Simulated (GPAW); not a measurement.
# Ca3GeO (Pm-3m): the O K absorption edge, part 2 of 3

Aim: the dependence of the O K near-edge features of Ca3GeO (Pm-3m) on volume.

GPAW 26.7.0; X-ray absorption from dipole matrix elements to empty bands, plane-wave PAW LDA.

So far. Step 2 (The field without a hole): The mesh shows no gap, so the system is treated as a metal and the core electron is put at the Fermi level (neutral cell).

## (4) Spectrum with XCH, O atom 5

The holes are 6.7 Å apart. In GPAW the data set carries the hole's charge, so charge=0 means a charged cell and charge=-1 a neutral one. The excited electron is kept in the cell, where it fills the lowest empty states and screens the hole. After the field has converged, empty bands are computed with the density fixed and the dipole matrix elements are summed.

The absorber has 6 Ca at 2.36 Å (octahedral, site symmetry m-3m).

Input file xas.py:

```python
import numpy as np
from ase import Atoms
from ase.parallel import parprint, paropen
from gpaw import GPAW, PW, FermiDirac, Mixer, MixerDif, setup_paths
from gpaw.test import gen
setup_paths.insert(0, '.')
gen('O', name='fch1s', xcname='LDA', corehole=(1, 0, 1), write_xml=True)
from gpaw.mpi import world
world.barrier()

atoms = Atoms('Ge2Ca6O2',
    cell=[[4.728, 0, 4.728],
     [0, 4.728, 4.728],
     [-4.728, 0, 4.728]],
    scaled_positions=[[0, 0, 0],
     [0.5, 0, 0.5],
     [0.5, 0, 0],
     [0, 0, 0.5],
     [0, 0.5, 0],
     [0.5, 0.5, 0.5],
     [0, 0.5, 0.5],
     [0.5, 0.5, 0],
     [0.25, 0.5, 0.75],
     [0.75, 0.5, 0.25]],
    pbc=True)
atoms.calc = calc = GPAW(legacy_gpaw=True, mode=PW(500), xc='LDA', setups={8: 'fch1s'},
    kpts={'size': (4, 4, 4), 'gamma': True}, occupations=FermiDirac(0.1),
    charge=-1, mixer=Mixer(0.1, 5, 50), maxiter=150,
    convergence={'density': 0.0001}, txt='scf.txt')
energy = atoms.get_potential_energy() + calc.get_reference_energy()
ef = calc.get_fermi_level()
out = dict(energy=energy, fermi=ef, forces=atoms.get_forces().tolist())
parprint(f'all-electron energy {energy:.4f} eV, Fermi level {ef:.4f} eV')
ev = np.array([[calc.get_eigenvalues(k, s) for k in range(len(calc.get_ibz_k_points()))] for s in range(calc.get_number_of_spins())])
out['homo'], out['lumo'], out['counts'] = ev[ev < ef].max(), ev[ev > ef].min(), sorted(set((ev < ef).sum((0, 2)).tolist()))
out['filled'] = (ev[:, 0] < ef).sum(1).tolist()

from ase.units import Ha
from gpaw.xas import dipole_matrix_elements
nb = int(calc.get_number_of_electrons() / 2) + 128
top, nb = nb, nb + 8 + nb // 12
nscf = calc.fixed_density(kpts={'size': (5, 5, 5), 'gamma': True}, nbands=nb,
    convergence={'bands': top, 'eigenstates': 1e-5}, maxiter=60, txt='nscf.txt')
cell = atoms.cell.array
ops = [cell.T @ U.T @ np.linalg.inv(cell.T) for U in nscf.wfs.kd.symmetry.op_scc]
E = np.arange(-6, 34, 0.1)
fwhm = np.interp(E, [4, 25], [0.9, 3.5])
Y, X, zero, highest = 0, 0, 1e9, 1e9
for spin in range(nscf.get_number_of_spins()):
    wfs = nscf.wfs
    A = dipole_matrix_elements(wfs.setups[8])
    eps = np.zeros((wfs.kd.nibzkpts, nb))
    d = np.zeros((3, A.shape[1], wfs.kd.nibzkpts, nb), complex)
    for kpt in wfs.kpt_u:
        if kpt.s == spin and 8 in kpt.P_ani:
            eps[kpt.k] = kpt.eps_n * Ha
            d[:, :, kpt.k] = (kpt.weight * wfs.nspins / 2) ** 0.5 * np.inner(A, kpt.P_ani[8])
    world.sum(eps)
    world.sum(d)
    T = np.einsum('amkn,bmkn->abkn', d, d.conj()).real
    T = sum(np.einsum('ai,ijkn,bj->abkn', R, T, R) for R in ops) / len(ops)
    empty = eps > ef
    zero, highest = min(zero, eps[empty].min()), min(highest, eps[:, top - 1].min())
    lines = [(eps, T, empty)] if spin == 0 else lines + [(eps, T, empty)]
for eps, T, empty in lines:
    f = np.einsum('aakn->akn', T).reshape(3, -1)
    x = eps.ravel() - zero
    w = np.interp(x, E, fwhm) / 2.35482
    g = np.exp(-0.5 * ((E[:, None] - x) / w) ** 2) / (w * (2 * np.pi) ** 0.5)
    Y = Y + (f * empty.ravel()) @ g.T
    X = X + (f * ~empty.ravel()) @ g.T
out.update(E=E.round(2).tolist(), xas=Y.tolist(), xes=X.tolist(), zero=zero, valid=highest - zero, nk=len(eps), nb=nb)
for i in range(0, len(E), 10):
    parprint(f'{E[i]:7.2f}', *(f'{v:10.3e}' for v in Y[:, i]))
import json
with paropen('out.json', 'w') as f:
    json.dump(out, f)
```

Started as:

```bash
$ OMP_NUM_THREADS=1 mpirun -n 2 gpaw python xas.py
```

Numbers of over 12 decimals in the logs are rounded to 6 here.

The program printed:

```text
Input parameters:
  charge: -1
  convergence: {density: 0.0001}
  kpts: {gamma: True,
         size: (4, 4, 4)}
  maxiter: 150
  mixer: {backend: pulay,
          beta: 0.1,
          method: separate,
          nmaxold: 5,
          weight: 50}
  mode: {ecut: 500.0,
         name: pw}
  occupations: {fixmagmom: False,
                name: fermi-dirac,
                width: 0.1}
  setups: {8: fch1s}

Initialize ...

[... PAW data sets ...]

Reference energy: -228339.261966  # eV

Spin-paired calculation

[... convergence settings ...]
Symmetries present (total): 24
  [... symmetry matrices ...]

64 k-points: 4 x 4 x 4 Monkhorst-Pack grid + [1/8,1/8,1/8]
8 k-points in the irreducible part of the Brillouin zone
       k-points in crystal coordinates                weights
   0:     0.00000000    0.00000000    0.00000000          1/64
   1:     0.25000000    0.25000000    0.00000000          8/64
   2:     0.25000000    0.25000000    0.25000000          6/64
   3:     0.50000000    0.25000000    0.00000000         12/64
   4:     0.50000000    0.25000000    0.50000000          6/64
   5:     0.50000000    0.50000000    0.00000000          4/64
   6:     0.50000000    0.50000000    0.25000000         24/64
   7:     0.50000000    0.50000000    0.50000000          3/64

Wave functions: Plane wave expansion
  Cutoff energy: 500.000 eV
  Number of coefficients (min, max): 5329, 5410
  Pulay-stress correction: 0.000000 eV/Ang^3 (de/decut=0.000000)
  Using FFTW library
  Wavefunction extrapolation:
    Improved wavefunction reuse through dual PAW basis

Occupation numbers: Fermi-Dirac:
  width: 0.1000  # eV

Eigensolver
   Davidson(niter=2)

Densities:
  Coarse grid: 35*35*35 grid
  Fine grid: 70*70*70 grid
  Total Charge: 0.000000

Density mixing:
  Method: separate
  Backend: pulay
  Linear mixing parameter: 0.1
  old densities: 5
  Width of damping distribution: 1.1
  Damping of long wavelength oscillations: 50

[... Hamiltonian set-up ...]
Number of atoms: 10
Number of atomic orbitals: 46
Number of bands in calculation: 46
Number of valence electrons: 81
Bands to converge: occupied

... initialized

Initializing position-dependent things.

Density initialized from atomic densities
Creating initial wave functions:
  46 bands from LCAO basis set

         O    Ca    O

         Ca         Ca
             Ge

              Ca
       Ca         Ca

             Ge

Atomic positions and initial magnetic moments

Positions:
   0 Ge     0.000000    0.000000    0.000000    ( 0.0000,  0.0000,  0.0000)
   1 Ge     0.000000    0.000000    4.728000    ( 0.0000,  0.0000,  0.0000)
   2 Ca     2.364000    0.000000    2.364000    ( 0.0000,  0.0000,  0.0000)
   3 Ca    -2.364000    0.000000    2.364000    ( 0.0000,  0.0000,  0.0000)
   4 Ca     0.000000    2.364000    2.364000    ( 0.0000,  0.0000,  0.0000)
   5 Ca     0.000000    2.364000    7.092000    ( 0.0000,  0.0000,  0.0000)
   6 Ca    -2.364000    2.364000    4.728000    ( 0.0000,  0.0000,  0.0000)
   7 Ca     2.364000    2.364000    4.728000    ( 0.0000,  0.0000,  0.0000)
   8 O     -2.364000    2.364000    7.092000    ( 0.0000,  0.0000,  0.0000)
   9 O      2.364000    2.364000    7.092000    ( 0.0000,  0.0000,  0.0000)

Unit cell:
           periodic     x           y           z      points  spacing
  1. axis:    yes    4.728000    0.000000    4.728000    35     0.1560
  2. axis:    yes    0.000000    4.728000    4.728000    35     0.1351
  3. axis:    yes   -4.728000    0.000000    4.728000    35     0.1560

  Lengths:   6.686402   6.686402   6.686402
  Angles:   60.000000  90.000000  60.000000

Effective grid spacing dv^(1/3) = 0.1702

iter:   1   -73.485855
iter:   2   -71.192153   -0.36  -1.13
iter:   3   -67.691084   -0.60  -1.23
iter:   4   -67.491032   -1.20  -1.41
iter:   5   -67.441381   -1.80  -1.50
iter:   6   -67.436666   -1.73  -1.83
iter:   7   -67.396491   -2.18  -2.25
iter:   8   -67.401649c  -2.38  -2.43
iter:   9   -67.412911c  -2.59  -2.65
iter:  10   -67.413974c  -2.92  -2.73
[... 56 further cycles ...]
iter:  67   -67.451793c  -4.02  -3.92
iter:  68   -67.452061c  -4.51  -3.91
iter:  69   -67.452202c  -4.43  -3.93
iter:  70   -67.452227c  -5.36  -3.90
iter:  71   -67.452240c  -5.40  -3.91
iter:  72   -67.452242c  -6.22  -4.30c
iter:  73   -67.452243c  -6.61  -4.37c
iter:  74   -67.452245c  -6.91  -4.41c
iter:  75   -67.452245c  -7.24  -4.82c
iter:  76   -67.452245c  -7.53c -5.10c

Converged after 76 iterations.

Dipole moment: (-0.572535, -0.000000, 0.000000) |e|*Ang

Energy contributions relative to reference atoms: (reference = -228339.261966)

Kinetic:        +46.092215
Potential:      -29.365899
External:        +0.000000
XC:             -80.324382
Entropy (-ST):   -0.136284
Local:           -3.786037
SIC:             +0.000000
--------------------------
Free energy:    -67.520387
Extrapolated:   -67.452245

Showing only first 2 kpts
 Kpt  Band  Eigenvalues  Occupancy
  0    38      6.23026    1.99887
  0    39      6.23027    1.99887
  0    40      6.28126    1.99812
  0    41      6.28144    1.99812

  1    38      5.31970    2.00000
  1    39      5.31978    2.00000
  1    40      6.88167    1.44909
[...]
Fermi level: 6.97838

No gap
No difference between direct/indirect transitions

Forces in eV/Ang:
  0 Ge   -0.00000    0.00000   -0.00000
  1 Ge    0.00000    0.00000    0.00000
  2 Ca    0.00000   -0.91249    0.00000
  3 Ca    0.00000    0.91249   -0.00000
  4 Ca   -0.91249    0.00000    0.00000
  5 Ca    0.91249    0.00000   -0.00000
  6 Ca   -0.00000   -0.00000   -0.91249
  7 Ca    0.00000   -0.00000    0.91249
  8 O     0.00000    0.00000   -0.00000
  9 O    -0.00000    0.00000   -0.00000
Scalar-relativistic atomic LDA calculation for O (Oxygen, Z=8)
Core hole in 1s state (1s occupation: 1.0)
300 radial gridpoints.
|------------------------------------------------|
|------------------------------------------------|
[... the atom generator's iteration count ...]

Energy contributions:
-------------------------
Kinetic:      +54.046737
XC:            -5.876031
Potential:   -102.458324
-------------------------
Total:        -54.287618

state      eigenvalue         ekin         rmax
-----------------------------------------------
1s^1.0 :   -21.731873    30.611423        0.127
2s^2.0 :    -1.594915     4.066245        0.801
2p^4.0 :    -1.067100     3.825706        0.682
-----------------------------------------------
(units: Bohr and Hartree)

Generating PAW setup
Kinetic energy of the core from tauc = 30.636371
Cutoffs:
rc(s)=1.300
rc(p)=1.130
rc(d)=1.170
rc(vbar)=1.300
rc(comp)=1.260
rc(nct)=1.300

Kinetic energy of the core states: 30.611423
Charge: 1.0
Core electrons: 1.0
Valence electrons: 6.0
Pseudo-core charge: 0.000198
Shape function alpha=6.299
Pseudo-electron charge 5.280306
state    eigenvalue         norm
--------------------------------
2s(2) :    -1.594915     1.065643
*s    :    -0.594915
2p(4) :    -1.067100     0.787205
*p    :    -0.067100
*d    :     0.000000
--------------------------------

Diagonalizing with gridspacing h=0.050

state   all-electron     PAW
-------------------------------
2s:      -1.594915    -1.596334
2p:      -1.067100    -1.073375
*d:                   -0.060686
*f:                   -0.013559
-------------------------------
all-electron energy -228406.7142 eV, Fermi level 6.9784 eV
[...]
31.00  4.687e-05  4.687e-05  4.687e-05
  32.00  4.351e-05  4.351e-05  4.351e-05
  33.00  3.688e-05  3.688e-05  3.688e-05
```

It took 4.3 min on 2 MPI ranks of Arm Neoverse V1, shared host; peak memory 0.44 GiB; 8.6 min of CPU time.

The O K spectrum, O atom 5, excited-electron core hole (neutral cell) (energy from the lowest empty level; intensity scaled to a mean of 1 over the first 20 eV):

| E (eV) | intensity |
| --- | --- |
| -2.0 | 0.00 |
| -1.0 | 0.00 |
| 0.0 | 0.71 |
| 1.0 | 1.90 |
| 2.0 | 1.22 |
| 3.0 | 1.10 |
| 4.0 | 2.89 |
| 5.0 | 1.77 |
| 6.0 | 0.66 |
| 7.0 | 1.17 |
| 8.0 | 0.43 |
| 9.0 | 0.29 |
| 10.0 | 0.46 |
| 11.0 | 0.59 |
| 12.0 | 0.71 |
| 13.0 | 0.90 |
| 14.0 | 1.01 |
| 15.0 | 0.92 |
| 16.0 | 0.78 |
| 17.0 | 0.71 |
| 18.0 | 0.72 |
| 19.0 | 0.81 |
| 20.0 | 0.98 |
| 21.0 | 1.08 |
| 22.0 | 1.07 |
| 23.0 | 1.04 |
| 24.0 | 0.98 |
| 25.0 | 0.90 |
| 26.0 | 0.86 |
| 27.0 | 0.84 |

Main maxima below 24 eV (height): 0.8 eV (1.95), 3.9 eV (2.90), 6.9 eV (1.19), 14.0 eV (1.01) and 21.2 eV (1.09). A K edge sees empty p states on the absorber.

The total-energy difference is 535.36 eV. One term is added: -8.83 eV, since the hole is spin-paired here and a spin-polarised one costs that much less in the free atom (computed apart). The photon energy is then 526.53 eV. The functional leaves an error in such absolute values: in the free atom LDA prices this hole 4.1 eV below PBE (computed apart), and PBE is itself good to a few eV.

## (5) Reference energy of the supercell

The cell changes for the next run, so it gets a reference energy of its own.

The cell differs from the one that the last finished run ended in (a 6.686 → 6.550 Å, b 6.686 → 6.550 Å, c 6.686 → 6.550 Å).

Input file scf.py:

```python
import numpy as np
from ase import Atoms
from ase.parallel import parprint, paropen
from gpaw import GPAW, PW, FermiDirac, Mixer, MixerDif, setup_paths
from gpaw.test import gen
setup_paths.insert(0, '.')
gen('O', name='nch1s', xcname='LDA', corehole=(1, 0, 0), write_xml=True)
from gpaw.mpi import world
world.barrier()

atoms = Atoms('Ge2Ca6O2',
    cell=[[4.63148312, 0, 4.63148312],
     [0, 4.63148312, 4.63148312],
     [-4.63148312, 0, 4.63148312]],
    scaled_positions=[[0, 0, 0],
     [0.5, 0, 0.5],
     [0.5, 0, 0],
     [0, 0, 0.5],
     [0, 0.5, 0],
     [0.5, 0.5, 0.5],
     [0, 0.5, 0.5],
     [0.5, 0.5, 0],
     [0.25, 0.5, 0.75],
     [0.75, 0.5, 0.25]],
    pbc=True)
atoms.calc = calc = GPAW(legacy_gpaw=True, mode=PW(500), xc='LDA', setups={8: 'nch1s'},
    kpts={'size': (4, 4, 4), 'gamma': True}, occupations=FermiDirac(0.1),
    charge=0, mixer=Mixer(0.1, 5, 50), maxiter=150,
    convergence={'density': 0.0001}, txt='scf.txt')
energy = atoms.get_potential_energy() + calc.get_reference_energy()
ef = calc.get_fermi_level()
out = dict(energy=energy, fermi=ef, forces=atoms.get_forces().tolist())
parprint(f'all-electron energy {energy:.4f} eV, Fermi level {ef:.4f} eV')
ev = np.array([[calc.get_eigenvalues(k, s) for k in range(len(calc.get_ibz_k_points()))] for s in range(calc.get_number_of_spins())])
out['homo'], out['lumo'], out['counts'] = ev[ev < ef].max(), ev[ev > ef].min(), sorted(set((ev < ef).sum((0, 2)).tolist()))
out['filled'] = (ev[:, 0] < ef).sum(1).tolist()
import json
with paropen('out.json', 'w') as f:
    json.dump(out, f)
```

Started as:

```bash
$ OMP_NUM_THREADS=1 mpirun -n 2 gpaw python scf.py
```

The program printed:

```text
Input parameters:
  convergence: {density: 0.0001}
  kpts: {gamma: True,
         size: (4, 4, 4)}
  maxiter: 150
  mixer: {backend: pulay,
          beta: 0.1,
          method: separate,
          nmaxold: 5,
          weight: 50}
  mode: {ecut: 500.0,
         name: pw}
  occupations: {fixmagmom: False,
                name: fermi-dirac,
                width: 0.1}
  setups: {8: nch1s}

Initialize ...

[...]
2s(2) :    -0.872866     1.079797
*s    :     0.127134
2p(4) :    -0.337925     0.876472
*p    :     0.662075
*d    :     0.000000
--------------------------------

Diagonalizing with gridspacing h=0.050

state   all-electron     PAW
-------------------------------
2s:      -0.872866    -0.873954
2p:      -0.337925    -0.341740
*d:                    0.050276
*f:                    0.077289
-------------------------------
all-electron energy -228942.2750 eV, Fermi level 6.7652 eV
[key lines of the parts left out:]
Converged after 24 iterations.
Dipole moment: (-0.000000, -0.000000, -0.000000) |e|*Ang
Free energy:    -52.353051
Fermi level: 6.76518
```

It took 46 s on 2 MPI ranks; peak memory 0.27 GiB.

Reference energy: -228942.275 eV with the cores included.

## (6) Spectrum with XCH, O atom 5

Shorter bonds are expected to push antibonding states and scattering resonances up, and longer ones down; the cell is scaled to test that.

Changed against the first core-hole run: volume scale from 1 to 0.94.

Edit xas.py of step 4 so:

```diff
@@ -11,5 +11,5 @@
 atoms = Atoms('Ge2Ca6O2',
-    cell=[[4.728, 0, 4.728],
-     [0, 4.728, 4.728],
-     [-4.728, 0, 4.728]],
+    cell=[[4.63148312, 0, 4.63148312],
+     [0, 4.63148312, 4.63148312],
+     [-4.63148312, 0, 4.63148312]],
     scaled_positions=[[0, 0, 0],
@@ -39,5 +39,5 @@
 from gpaw.xas import dipole_matrix_elements
-nb = int(calc.get_number_of_electrons() / 2) + 128
+nb = int(calc.get_number_of_electrons() / 2) + 121
 top, nb = nb, nb + 8 + nb // 12
-nscf = calc.fixed_density(kpts={'size': (5, 5, 5), 'gamma': True}, nbands=nb,
+nscf = calc.fixed_density(kpts={'size': (6, 6, 6), 'gamma': True}, nbands=nb,
     convergence={'bands': top, 'eigenstates': 1e-5}, maxiter=60, txt='nscf.txt')
```

Started as:

```bash
$ OMP_NUM_THREADS=1 mpirun -n 2 gpaw python xas.py
```

The program printed:

```text
Input parameters:
  charge: -1
  convergence: {density: 0.0001}
  kpts: {gamma: True,
         size: (4, 4, 4)}
  maxiter: 150
  mixer: {backend: pulay,
          beta: 0.1,
          method: separate,
          nmaxold: 5,
          weight: 50}
  mode: {ecut: 500.0,
         name: pw}
  occupations: {fixmagmom: False,
                name: fermi-dirac,
                width: 0.1}
  setups: {8: fch1s}

Initialize ...

[...]
*p    :    -0.067100
*d    :     0.000000
--------------------------------

Diagonalizing with gridspacing h=0.050

state   all-electron     PAW
-------------------------------
2s:      -1.594915    -1.596334
2p:      -1.067100    -1.073375
*d:                   -0.060686
*f:                   -0.013559
-------------------------------
all-electron energy -228406.8697 eV, Fermi level 7.4900 eV
[...]
32.00  4.458e-05  4.458e-05  4.458e-05
  33.00  4.014e-05  4.014e-05  4.014e-05
[key lines of the parts left out:]
Converged after 66 iterations.
Dipole moment: (-0.551939, -0.000000, -0.000000) |e|*Ang
Free energy:    -67.665564
Fermi level: 7.48996
```

Wall time 4.8 min (2 MPI ranks); peak memory 0.48 GiB; 9.7 min of CPU time.

| E (eV) | first run | this run |
| --- | --- | --- |
| -2.0 | 0.00 | 0.00 |
| -1.0 | 0.00 | 0.00 |
| 0.0 | 0.71 | 0.54 |
| 1.0 | 1.90 | 1.90 |
| 2.0 | 1.22 | 1.24 |
| 3.0 | 1.10 | 0.80 |
| 4.0 | 2.89 | 2.74 |
| 5.0 | 1.77 | 2.17 |
| 6.0 | 0.66 | 0.83 |
| 7.0 | 1.17 | 0.99 |
| 8.0 | 0.43 | 0.89 |
| 9.0 | 0.29 | 0.31 |
| 10.0 | 0.46 | 0.37 |
| 11.0 | 0.59 | 0.52 |
| 12.0 | 0.71 | 0.61 |
| 13.0 | 0.90 | 0.72 |
| 14.0 | 1.01 | 0.92 |
| 15.0 | 0.92 | 1.00 |
| 16.0 | 0.78 | 0.90 |
| 17.0 | 0.71 | 0.78 |
| 18.0 | 0.72 | 0.73 |
| 19.0 | 0.81 | 0.75 |
| 20.0 | 0.98 | 0.84 |
| 21.0 | 1.08 | 1.00 |
| 22.0 | 1.07 | 1.09 |
| 23.0 | 1.04 | 1.08 |
| 24.0 | 0.98 | 1.05 |
| 25.0 | 0.90 | 1.00 |
| 26.0 | 0.86 | 0.93 |

This run also has another mesh (6×6×6 against 5×5×5), so the 20 % r.m.s. difference can't be laid on the changed setting alone. The highest intensity below 16 eV goes from 3.9 eV (2.90) to 4.2 eV (2.90).

The photon energy of the zero moves by +0.04 eV.

## (7) Reference energy of the supercell

The cell changes for the next run, so it gets a reference energy of its own.

The cell differs from the one that the last finished run ended in (a 6.550 → 6.619 Å, b 6.550 → 6.619 Å, c 6.550 → 6.619 Å).

Edit scf.py of step 5 so:

```diff
@@ -11,5 +11,5 @@
 atoms = Atoms('Ge2Ca6O2',
-    cell=[[4.63148312, 0, 4.63148312],
-     [0, 4.63148312, 4.63148312],
-     [-4.63148312, 0, 4.63148312]],
+    cell=[[4.68023916, 0, 4.68023916],
+     [0, 4.68023916, 4.68023916],
+     [-4.68023916, 0, 4.68023916]],
     scaled_positions=[[0, 0, 0],
```

Started as:

```bash
$ OMP_NUM_THREADS=1 mpirun -n 2 gpaw python scf.py
```

The program printed:

```text
Input parameters:
  convergence: {density: 0.0001}
  kpts: {gamma: True,
         size: (4, 4, 4)}
  maxiter: 150
  mixer: {backend: pulay,
          beta: 0.1,
          method: separate,
          nmaxold: 5,
          weight: 50}
  mode: {ecut: 500.0,
         name: pw}
  occupations: {fixmagmom: False,
                name: fermi-dirac,
                width: 0.1}
  setups: {8: nch1s}

Initialize ...

[...]
2s(2) :    -0.872866     1.079797
*s    :     0.127134
2p(4) :    -0.337925     0.876472
*p    :     0.662075
*d    :     0.000000
--------------------------------

Diagonalizing with gridspacing h=0.050

state   all-electron     PAW
-------------------------------
2s:      -0.872866    -0.873954
2p:      -0.337925    -0.341740
*d:                    0.050276
*f:                    0.077289
-------------------------------
all-electron energy -228942.2129 eV, Fermi level 6.4972 eV
[key lines of the parts left out:]
Converged after 21 iterations.
Dipole moment: (-0.000000, -0.000000, -0.000000) |e|*Ang
Free energy:    -52.291029
Fermi level: 6.49715
```

It took 41 s on 2 MPI ranks; peak memory 0.27 GiB.

Reference energy: -228942.213 eV with the cores included.

(Part 2 of 3 ends here.)

[Banner, clock and machine lines of the logs are left out without a mark of their own.]

[Logs are printed without paths, hosts, clocks, repeated set-up lines and the standing remarks that a program may print on its own settings, such as how far it seeks lower states.]

[Hosts, paths, dates, database ids (printed as entryN), source tags and the programs' standing remarks are cut or masked in the printed files.]

[Lists of maxima count a maximum above −3 eV only where it reaches 4 % of the highest in the window and stands out from its surroundings by 2 % of it (1.5 % where it reaches 55 %); shoulders and weaker maxima are passed over, and of the rest the first, up to two pre-edge ones and the few strongest are named.]
